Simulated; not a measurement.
## Screening in CsCu2I3 (Cmcm)

Wanted: ε∞ of CsCu2I3 (Cmcm) from perturbation theory, a sum over states and the RPA step of G0W0, with cost.

Method: linear response on r2SCAN, plane waves, PAW.

This is a report of a sequence of runs, with most program output left out.

In doubt: one-shot GW on d or f shells is unsure (step 4), so the values of those runs are not to be relied on.

## 1. The structure

The structure is orthorhombic, space group Cmcm (No. 63). The conventional cell has a = 10.548 Å, b = 13.172 Å, c = 6.097 Å, α = 90.00°, β = 90.00°, γ = 90.00°. Nearest to Cs lie 10 I at 3.88 to 4.47 Å. Nearest to Cu lie 4 I at 2.60 to 2.70 Å. Nearest to I lie 4 Cu at 2.70 Å and 2 Cs at 4.09 Å. Nearest to I lie 2 Cu at 2.60 Å and 4 Cs at 3.88 to 4.47 Å. Farther neighbours and most contacts between anions are not listed.

The cell and positions come from the Crystallography Open Database and are kept as given unless a step says otherwise. Spin-orbit coupling is left out unless a step names it. The default PAW set here is soft_2. Its files were made with PBE.

## 2. Response to a homogeneous field

ε∞ sets how strongly the crystal screens. Perturbation theory gives it with local fields and without a sum over empty bands.

This step: dielectric response by perturbation theory, r2SCAN, plane waves, PAW.

The input, input.yaml:

```yaml
crystal:
  lattice:
    - [5.27395, -6.58625, 0.0]
    - [5.27395, 6.58625, 0.0]
    - [0.0, 0.0, 6.09718]
  atoms:
    - { symbol: Cs, position: [0.3278, 0.6722, 0.25] }
    - { symbol: Cs, position: [0.6722, 0.3278, 0.75] }
    - { symbol: Cu, position: [0.851, 0.851, 0.0] }
    - { symbol: Cu, position: [0.149, 0.149, 0.5] }
    - { symbol: Cu, position: [0.149, 0.149, 0.0] }
    - { symbol: Cu, position: [0.851, 0.851, 0.5] }
    - { symbol: I, position: [0.8796, 0.1204, 0.25] }
    - { symbol: I, position: [0.1204, 0.8796, 0.75] }
    - { symbol: I, position: [0.836, 0.598, 0.25] }
    - { symbol: I, position: [0.164, 0.402, 0.75] }
    - { symbol: I, position: [0.598, 0.836, 0.75] }
    - { symbol: I, position: [0.402, 0.164, 0.25] }
kpoints:
  mp_grid: { grid: [4, 4, 4] }
hamiltonian:
  xc: r2scan
scf:
  occupations: { method: fixed }
dielectric: {}
```

Run with:

```bash
dft run input.yaml --threads 24 --pin off --max-ram 82944MiB --backend cuda --events-out ev --progress --plain --runs-dir out --devices 1 --max-vram 78GiB
```

The job ended after 40 s (1 × NVIDIA GB200 (shared by 2 runs) with 24 threads of Arm Neoverse V2, shared host; peak memory 11 GiB; 8.3 min of CPU time).

Numbers from this step:

```yaml
stated_error_of_eps_infinity: 0.02
```

One over ε∞ averages 0.25, near the quarter of exact exchange in PBE0.

High-frequency dielectric tensor:

```
4.04 0.00 0.00
0.00 3.91 0.00
0.00 0.00 4.25
```

Born effective charge (e), principal values of the symmetric part by kind of site:

```tsv
atom	atoms with these values	low	middle	high	mean
Cs1	2	1.39	1.43	1.48	1.43
Cu3	4	0.78	0.92	1.13	0.94
I7	2	-1.25	-1.01	-1.00	-1.09
I9	4	-1.37	-1.21	-0.77	-1.12
```

In full for Cu3:

```
 0.92  0.00  0.00
 0.00  0.79 -0.08
 0.00 -0.02  1.12
```

## 3. Independent-particle spectrum

The independent-particle spectrum shows where the oscillator strength lies, before excitons and local fields.

This step: independent-particle optics on r2SCAN, plane waves, PAW.

Edit input.yaml of step 2 so:

```diff
@@ -24,2 +24,4 @@
   occupations: { method: fixed }
-dielectric: {}
+  n_extra_bands: 290
+output:
+  optics: { e_range: [0, 25], de: 0.1, sigma: 0.2 }
```

Elapsed: 39 s, on 1 × NVIDIA GB200 (shared by 2 runs) with 24 threads; peak memory 9.6 GiB; 3 min of CPU time.

This step gave:

* ε∞ without local fields (xx, yy, zz): 4.472, 4.444, 4.536
* electrons in the f-sum (xx, yy, zz): 143.2, 143.4, 143.3
* bands in the explicit sum (the static value is completed to all bands): 388

The sum gives ε∞ = 4.47, 4.44 and 4.54 without local fields.

Independent particles, no local fields, Gaussian width 0.2 eV. Table of ε₂ by photon energy; read off at these points:

```tsv
photon energy (eV)	xx	yy	zz
2.0	2.6e-5	0	0
3.0	0.430	0.443	0.306
4.0	2.51	2.74	2.22
5.0	2.95	2.85	3.70
6.0	3.93	3.50	4.36
6.8	9.05	9.12	8.81
7.0	8.17	8.50	9.59
8.0	4.03	4.41	3.79
9.0	3.85	3.28	3.33
10.0	2.22	2.31	2.17
11.0	1.47	1.54	1.50
12.0	1.29	1.28	1.31
13.0	1.49	1.91	1.21
14.0	1.57	1.62	1.40
15.0	1.82	1.91	1.86
16.0	1.19	1.25	1.35
17.0	0.763	0.775	0.791
18.0	0.622	0.565	0.572
19.0	0.476	0.435	0.442
20.0	0.396	0.378	0.381
21.0	0.324	0.347	0.332
22.0	0.272	0.313	0.261
23.0	0.215	0.228	0.206
24.0	0.190	0.179	0.168
25.0	0.149	0.159	0.158
```

Independent particles, no local fields, Gaussian width 0.2 eV. The loss function by photon energy; read off at these points:

```tsv
photon energy (eV)	xx	yy	zz
2.0	0	0	0
3.0	0.0126	0.0122	0.00886
4.0	0.0553	0.0677	0.0411
5.0	0.0815	0.0904	0.0808
6.0	0.0773	0.0659	0.0958
7.0	0.121	0.113	0.0951
8.0	0.243	0.214	0.223
9.0	0.255	0.304	0.296
10.0	0.405	0.418	0.379
11.0	0.670	0.644	0.639
11.4	0.740	0.723	0.753
12.0	0.717	0.684	0.718
13.0	0.605	0.466	0.765
14.0	0.594	0.609	0.598
15.0	0.544	0.520	0.530
16.0	0.777	0.683	0.696
17.0	1.27	1.24	1.21
18.0	1.60	1.75	1.74
19.0	2.03	2.13	2.13
19.2	2.10	2.05	2.17
19.3	2.11	2.01	2.15
20.0	2.05	1.89	1.94
21.0	1.76	1.60	1.70
22.0	1.42	1.48	1.43
23.0	0.994	1.11	0.970
24.0	0.710	0.690	0.652
25.0	0.491	0.532	0.487
```

## 4. RPA screening from the G0W0 run

G0W0 replaces the xc potential by the self-energy, built once from these orbitals. Only a window of levels is corrected, while the sums run over the empty bands that the input names.

This step: G0W0 on r2SCAN, plane waves, PAW.

Edit input.yaml of step 3 so:

```diff
@@ -19,3 +19,3 @@
 kpoints:
-  mp_grid: { grid: [4, 4, 4] }
+  mp_grid: { grid: [2, 2, 2] }
 hamiltonian:
@@ -24,4 +24,7 @@
   occupations: { method: fixed }
-  n_extra_bands: 290
-output:
-  optics: { e_range: [0, 25], de: 0.1, sigma: 0.2 }
+gw:
+  n_empty_bands: 961
+  ecut_chi: 100.0
+  qp_bands: [v4, c4]
+  qp_kpoints: band_edges
+  screening: { model: contour_deformation }
```

It took 14 s on 1 × NVIDIA GB200 (shared by 2 runs) with 24 threads; peak memory 4.8 GiB; 46 s of CPU time.

This step gave:

| Property | Result |
| --- | --- |
| bands summed | 1059 |
| RPA ε∞ on this mesh (eigenvalues) | 3.806, 3.884, 3.942 |
| plane waves in the screening matrix | 955 |
| G0W0 gap on the mesh | 3.354 eV |
| k of the valence top | 0, 0, 0 |
| k of the conduction bottom | 0, 0, 0 |
| starting gap on the mesh | 2.496 eV |
| least direct G0W0 gap on the computed points | 3.354 eV |

The gap on the mesh goes from 2.50 eV to 3.35 eV, a correction of +0.86 eV. Between the two edge states, bare exchange in place of the xc potential would open the gap by 9.65 eV, and correlation takes back 8.79 eV.

Mean over the mesh in bins of 0.25 1/Å. Table of static inverse dielectric function, diagonal by length of q+G:

```tsv
length of q+G (Å⁻¹)	static inverse dielectric function, diagonal
0.47	0.327
0.72	0.381
1.01	0.462
1.25	0.524
1.53	0.595
1.76	0.651
2.00	0.704
2.24	0.750
2.50	0.790
2.76	0.823
3.01	0.852
3.25	0.875
3.49	0.895
3.74	0.914
3.99	0.930
4.25	0.944
4.50	0.955
4.75	0.964
4.99	0.972
```

## 5. The values together

Times are wall times on 1 × NVIDIA GB200 (shared by 2 runs) with 24 threads of Arm Neoverse V2, shared host, good to a factor of about two.

```tsv
method	mesh	ε∞, low	middle	high	mean	time
perturbation theory (local fields and xc kernel)	4×4×4 (response on 216 points)	3.91	4.04	4.25	4.06	40 s
sum over states (no local fields)	4×4×4	4.44	4.47	4.54	4.48	39 s
RPA with local fields, on the GW mesh	2×2×2	3.81	3.88	3.94	3.88	14 s
```

## 6. Outcome

```yaml
perturbation_theory_local_fields_and_xc_kernel: 3.91, 4.04, 4.25
sum_over_states_no_local_fields: 4.44, 4.47, 4.54
rpa_with_local_fields_on_the_gw_mesh: 3.81, 3.88, 3.94
```

What this shows: Mean Born effective charge: Cs1 1.43, Cu3 0.94, I7 -1.09, I9 -1.12 e. The ε₂ (xx) has its highest peak at 6.8 eV. The loss function (xx) has its highest peak at 19.3 eV. The sum without local fields gives 4.48 in the mean against 4.06 by perturbation theory; local fields lower ε∞ and the xc kernel gives part of it back, though the sum also carries the error of its own mesh. The RPA values on the 2×2×2 mesh average 0.95 times those of perturbation theory (means 3.88 and 4.06). Without the xc kernel RPA should lie a little lower, as the mean does. r2SCAN usually puts the gap too low, which tends to raise ε∞. Ions are clamped, so the lattice part of the static constant is not in these numbers.

[Paths, hosts, dates, memory and timing lines, banners, echoed tables and standing remarks are left out of the program output.]

[Logs are printed without paths, hosts, clocks, repeated set-up lines and the standing remarks that a program may print on its own settings, such as how far it seeks lower states.]

[Runs of the session that timed out or met a known fault of the program may be left out.]

[Cells called generated may have been cut or substituted from an entry of the Crystallography Open Database or the Materials Project.]

[Hosts, paths, dates, database ids (printed as entryN), source tags and the programs' standing remarks are cut or masked in the printed files.]
